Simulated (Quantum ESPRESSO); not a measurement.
**BaMn2As2: which magnetic order is lowest**

Does BaMn2As2 prefer parallel or opposed moments, or none?

Main program and level: Quantum ESPRESSO 7.5; PBE; plane waves with GBRV 1.5 PBE potentials, no spin-orbit coupling.

Experimental background.

For BaMn2As2 (literature sample), “Short- and long-range magnetic order in LaMnAsO” (2015, arxiv:1512.07085) quotes earlier work: moment (ordered moment per Mn at low temperature) 3.88 ± 0.04 μB [literature value in a comparison table; exact low temperature not stated].

**1. The structure**

It takes space group I4/mmm (No. 139, tetragonal). Conventional cell: a = 4.264 Å, b = 4.264 Å, c = 13.381 Å, α = 90.00°, β = 90.00°, γ = 90.00°. Ba has 8 As at 3.54 Å nearest. Nearest to Mn lie 4 As at 2.61 Å. Nearest to As lie 4 Mn at 2.61 Å and 4 Ba at 3.54 Å. Farther neighbours are not listed.

The cell comes from Materials Project 2023-11-01, a database of computed structures, and need not be the stable phase.

**2. Run 1 (ferro ++)**

The signs are those of the starting moments on the seeded atoms, the atoms that are given a moment.

Contents of pw.in:

```
&CONTROL
  calculation = 'scf'
  prefix = 'pwscf'
  outdir = './tmp'
  pseudo_dir = './pseudo'
  disk_io = 'nowf'
/
&SYSTEM
  ibrav = 0
  celldm(1) = 8
  nat = 5
  ntyp = 3
  ecutwfc = 40
  ecutrho = 280
  nbnd = 38
  occupations = 'smearing'
  smearing = 'fd'
  degauss = 0.00367493
  nspin = 2
  starting_magnetization(1) = 0
  starting_magnetization(2) = 0.2333
  starting_magnetization(3) = 0
/
&ELECTRONS
  conv_thr = 1d-08
  electron_maxstep = 150
  mixing_beta = 0.3
/
ATOMIC_SPECIES
Ba    137.3270 ba_pbe_v1.uspp.F.UPF
Mn     54.9380 mn_pbe_v1.5.uspp.F.UPF
As     74.9216 as_pbe_v1.uspp.F.UPF
CELL_PARAMETERS alat
  -0.5035741596993    0.5035741596993    1.5803981602362
   0.5035741596993   -0.5035741596993    1.5803981602362
   0.5035741596993    0.5035741596993   -1.5803981602362
ATOMIC_POSITIONS crystal
Ba      0.0000000000    0.0000000000    0.0000000000
Mn      0.7500000000    0.2500000000    0.5000000000
Mn      0.2500000000    0.7500000000    0.5000000000
As      0.6380767200    0.6380767200    0.0000000000
As      0.3619232800    0.3619232800    0.0000000000
K_POINTS automatic
10 10 10 0 0 0
```

Started as:

```
$ OMP_NUM_THREADS=1 mpirun -n 4 pw.x -nk 4 -in pw.in > pw.out
```

The program printed:

```text
Program PWSCF v.7.5 starts

     Message from routine setup:
     using ibrav=0 with symmetry is DISCOURAGED, use correct ibrav instead

     K-points division:     npool     =       4
     Subspace diagonalization in iterative solution of the eigenvalue problem:

     G-vector sticks info
     --------------------
     sticks:   dense  smooth     PW     G-vecs:    dense   smooth      PW
     Sum        3205    1821    643                64911    28015    5807

     Using Slab Decomposition

     bravais-lattice index     =            0
     lattice parameter (alat)  =       8.0000  a.u.
     unit-cell volume          =     820.7735 (a.u.)^3
     number of atoms/cell      =            5
     number of atomic types    =            3
     number of electrons       =        50.00
     number of Kohn-Sham states=           38
     kinetic-energy cutoff     =      40.0000  Ry
     charge density cutoff     =     280.0000  Ry
     scf convergence threshold =      1.0E-08
     mixing beta               =       0.3000
     number of iterations used =            8  plain     mixing
     Exchange-correlation= SLA  PW   PBE  PBE
                           (   1   4   3   4   0   0   0)

     celldm(1)=   8.000000  celldm(2)=   0.000000  celldm(3)=   0.000000
     celldm(4)=   0.000000  celldm(5)=   0.000000  celldm(6)=   0.000000

     crystal axes: (cart. coord. in units of alat)
               a(1) = (  -0.503574   0.503574   1.580398 )
               a(2) = (   0.503574  -0.503574   1.580398 )
               a(3) = (   0.503574   0.503574  -1.580398 )

     reciprocal axes: (cart. coord. in units 2 pi/alat)
               b(1) = ( -0.000000  0.992902  0.316376 )
               b(2) = (  0.992902 -0.000000  0.316376 )
               b(3) = (  0.992902  0.992902  0.000000 )

     PseudoPot. # 1 for Ba read from file:
     ba_pbe_v1.uspp.F.UPF
     Pseudo is Ultrasoft + core correction, Zval = 10.0
     Generated by new atomic code, or converted to UPF format
     Using radial grid of  907 points,  7 beta functions with:
                l(1) =   0
                l(2) =   0
                l(3) =   1
                l(4) =   1
                l(5) =   2
                l(6) =   2
                l(7) =   3
     Q(r) pseudized with  6 coefficients,  rinner =    1.700   1.700   1.700
                                                       1.700   1.700   1.700
                                                       1.700

     PseudoPot. # 2 for Mn read from file:
     mn_pbe_v1.5.uspp.F.UPF
     Pseudo is Ultrasoft + core correction, Zval = 15.0
     Generated by new atomic code, or converted to UPF format
     Using radial grid of  859 points,  6 beta functions with:
                l(1) =   0
                l(2) =   0
                l(3) =   1
                l(4) =   1
                l(5) =   2
                l(6) =   2
     Q(r) pseudized with  8 coefficients,  rinner =    0.950   0.950   0.950
                                                       0.950   0.950

     PseudoPot. # 3 for As read from file:
     as_pbe_v1.uspp.F.UPF
     Pseudo is Ultrasoft + core correction, Zval =  5.0
     Generated by new atomic code, or converted to UPF format
     Using radial grid of  875 points,  6 beta functions with:
                l(1) =   0
                l(2) =   0
                l(3) =   1
                l(4) =   1
                l(5) =   2
                l(6) =   2
     Q(r) pseudized with  8 coefficients,  rinner =    1.300   1.300   1.300
                                                       1.300   1.300

     atomic species   valence    mass     pseudopotential
     Ba               10.00   137.32700     Ba( 1.00)
     Mn               15.00    54.93800     Mn( 1.00)
     As                5.00    74.92160     As( 1.00)

     Starting magnetic structure
     atomic species   magnetization
     Ba              0.000
     Mn              0.233
     As              0.000

     16 Sym. Ops., with inversion, found

   Cartesian axes

     site n.     atom                  positions (alat units)
         1        Ba     tau(   1) = (   0.0000000   0.0000000   0.0000000  )
         2        Mn     tau(   2) = (   0.0000000   0.5035742   0.7901991  )
         3        Mn     tau(   3) = (   0.5035742   0.0000000   0.7901991  )
         4        As     tau(   4) = (  -0.0000000   0.0000000   2.0168305  )
         5        As     tau(   5) = (  -0.0000000  -0.0000000   1.1439658  )

     number of k points=   102  Fermi-Dirac smearing, width (Ry)=  0.0037

     Number of k-points >= 100: set verbosity='high' to print them.

     Dense  grid:    64911 G-vectors     FFT dimensions: (  75,  75,  75)

     Smooth grid:    28015 G-vectors     FFT dimensions: (  60,  60,  60)

     Check: negative core charge=   -0.000019
     Generating pointlists ...
     new r_m :   0.3445 (alat units)  2.7563 (a.u.) for type    1
     new r_m :   0.2539 (alat units)  2.0309 (a.u.) for type    2
     new r_m :   0.2539 (alat units)  2.0309 (a.u.) for type    3

     Initial potential from superposition of free atoms

     starting charge      48.9843, renormalised to      50.0000

     negative rho (up, down):  4.844E-02 4.845E-02
     Starting wfcs are   47 randomized atomic wfcs

     Self-consistent Calculation

     iteration #  1     ecut=    40.00 Ry     beta= 0.30
     Davidson diagonalization with overlap
     ethr =  1.00E-02,  avg # of iterations =  2.9

     negative rho (up, down):  4.665E-02 4.671E-02

     total energy              =    -573.02026108 Ry
     estimated scf accuracy    <       1.39240906 Ry

     total magnetization       =     6.52 Bohr mag/cell
     absolute magnetization    =     6.81 Bohr mag/cell

     iteration #  2     ecut=    40.00 Ry     beta= 0.30
     Davidson diagonalization with overlap
     ethr =  2.78E-03,  avg # of iterations =  2.3

     negative rho (up, down):  4.628E-02 4.636E-02

     total energy              =    -573.08841867 Ry
     estimated scf accuracy    <       2.58482641 Ry

     total magnetization       =     5.20 Bohr mag/cell
     absolute magnetization    =     5.98 Bohr mag/cell

     iteration #  3     ecut=    40.00 Ry     beta= 0.30
     Davidson diagonalization with overlap
     ethr =  2.78E-03,  avg # of iterations =  1.3

     negative rho (up, down):  4.512E-02 4.533E-02

     total energy              =    -573.40072482 Ry
     estimated scf accuracy    <       0.09003213 Ry

     total magnetization       =     7.36 Bohr mag/cell
     absolute magnetization    =     7.65 Bohr mag/cell

     [... further iterations left out ...]

     iteration # 10     ecut=    40.00 Ry     beta= 0.30
     Davidson diagonalization with overlap
     ethr =  1.41E-08,  avg # of iterations =  4.5

     negative rho (up, down):  4.321E-02 4.395E-02

     total energy              =    -573.41994156 Ry
     estimated scf accuracy    <       0.00000120 Ry

     total magnetization       =     7.87 Bohr mag/cell
     absolute magnetization    =     8.27 Bohr mag/cell

     iteration # 11     ecut=    40.00 Ry     beta= 0.30
     Davidson diagonalization with overlap
     ethr =  2.40E-09,  avg # of iterations =  3.5

     negative rho (up, down):  4.322E-02 4.395E-02

     total energy              =    -573.41994270 Ry
     estimated scf accuracy    <       0.00000048 Ry

     total magnetization       =     7.86 Bohr mag/cell
     absolute magnetization    =     8.27 Bohr mag/cell

     iteration # 12     ecut=    40.00 Ry     beta= 0.30
     Davidson diagonalization with overlap
     ethr =  9.68E-10,  avg # of iterations =  2.0

     negative rho (up, down):  4.322E-02 4.395E-02

     total energy              =    -573.41994294 Ry
     estimated scf accuracy    <       0.00000003 Ry

     total magnetization       =     7.86 Bohr mag/cell
     absolute magnetization    =     8.27 Bohr mag/cell

     iteration # 13     ecut=    40.00 Ry     beta= 0.30
     Davidson diagonalization with overlap
     ethr =  6.93E-11,  avg # of iterations =  4.1

     negative rho (up, down):  4.322E-02 4.395E-02

     Magnetic moment per site  (integrated on atomic sphere of radius R)
     atom   1 (R=0.345)  charge=  8.0201  magn=  0.0532
     atom   2 (R=0.254)  charge= 13.3077  magn=  3.6432
     atom   3 (R=0.254)  charge= 13.3077  magn=  3.6432
     atom   4 (R=0.254)  charge=  3.0618  magn= -0.0649
     atom   5 (R=0.254)  charge=  3.0618  magn= -0.0649

     End of self-consistent calculation

     Number of k-points >= 100: set verbosity='high' to print the bands.

     the Fermi energy is     9.2090 ev

!    total energy              =    -573.41994298 Ry
     estimated scf accuracy    <          2.8E-09 Ry
     smearing contrib. (-TS)   =      -0.00279299 Ry
     internal energy E=F+TS    =    -573.41714999 Ry

     The total energy is F=E-TS. E is the sum of the following terms:
     one-electron contribution =    -374.26615320 Ry
     hartree contribution      =     203.89292767 Ry
     xc contribution           =    -144.16844024 Ry
     ewald contribution        =    -258.87548423 Ry

     total magnetization       =     7.86 Bohr mag/cell
     absolute magnetization    =     8.27 Bohr mag/cell

     convergence has been achieved in  13 iterations

=------------------------------------------------------------------------------=
   JOB DONE.
=------------------------------------------------------------------------------=
```

It took 4.7 min on 4 MPI ranks of Arm Neoverse V2, shared host; peak memory 1.2 GiB; 19 min of CPU time.

Spin moment in the atom's sphere by atom:

```
atom  spin moment in the atom's sphere (μB)
 Ba1                                   0.05
 Mn2                                   3.64
 Mn3                                   3.64
 As4                                  -0.06
 As5                                  -0.06
```

Numbers from this step:

```yaml
smearing_term_ts: 0.03800 eV
magnetization: 7.863 μB
absolute_magnetization: 8.27 μB
final_state: ferromagnetic
```

Spin density in the ac plane of the conventional cell at fractional y = 0.000, with atoms of Ba and Mn and As within 0.2 Å of it.

Ten even steps from '0' (0.0 e/Å³) to '9' (4.7 e/Å³), each cell a mean:
```
00000000000000
00000000000000
00000000000000
00000000000000
00000011000000
00000279510000
00000157310000
00000000000000
00000000000000
00000000000000
00000000000000
00000000000000
00000000000000
00000000000000
00000000000000
00000000000000
00000011000000
00000289510000
00000157310000
00000000000000
00000000000000
00000000000000
00000000000000
00000000000000
```
Columns run along a (4.3 Å), rows up along c (13.4 Å), edges of the conventional cell, whose origin can differ from the input's. Atoms in or near the plane, at fractional coordinates: Ba at (0.00, 0.00), Mn at (0.50, 0.75), Mn at (0.50, 0.25), As at (0.00, 0.64), As at (0.00, 0.36).

Valence density in the ac plane of the conventional cell at fractional y = 0.000, with atoms of Ba and Mn and As within 0.2 Å of it. It is the smooth field of the valence electrons, not physical close to the nuclei.

Ten steps, logarithmic in the rise over the least value, from '0' (-1 e/Å³) to '9' (14 e/Å³), each cell a mean:
```
45543333334554
54433333333445
33333333333333
33333333333333
33333466543333
33334799964333
44444799854444
44444444444444
63443333334444
44443333333444
44333333333334
33333333333333
33333333333333
44433333333344
44443333334444
54444333334444
44444466544444
33344799964333
33334799854333
33333444433333
33333333333333
43333333333333
55443333333455
04543333334553
```
Columns run along a (4.3 Å), rows up along c (13.4 Å), edges of the conventional cell, whose origin can differ from the input's. Atoms in or near the plane, at fractional coordinates: Ba at (0.00, 0.00), Mn at (0.50, 0.75), Mn at (0.50, 0.25), As at (0.00, 0.64), As at (0.00, 0.36).

(Part 1 of 3 ends here.)

[Logs and program files are shortened in this print: banners, set-up blocks, solver, clock and traceback lines can be left out without a mark of their own.]

[Logs are printed without paths, hosts, clocks, repeated set-up lines and the standing remarks that a program may print on its own settings, such as how far it seeks lower states.]

[Hosts, paths, dates, database ids (printed as entryN), source tags and the programs' standing remarks are cut or masked in the printed files.]

[Where a cell is said to come from a database of computed structures, the database is the Materials Project.]
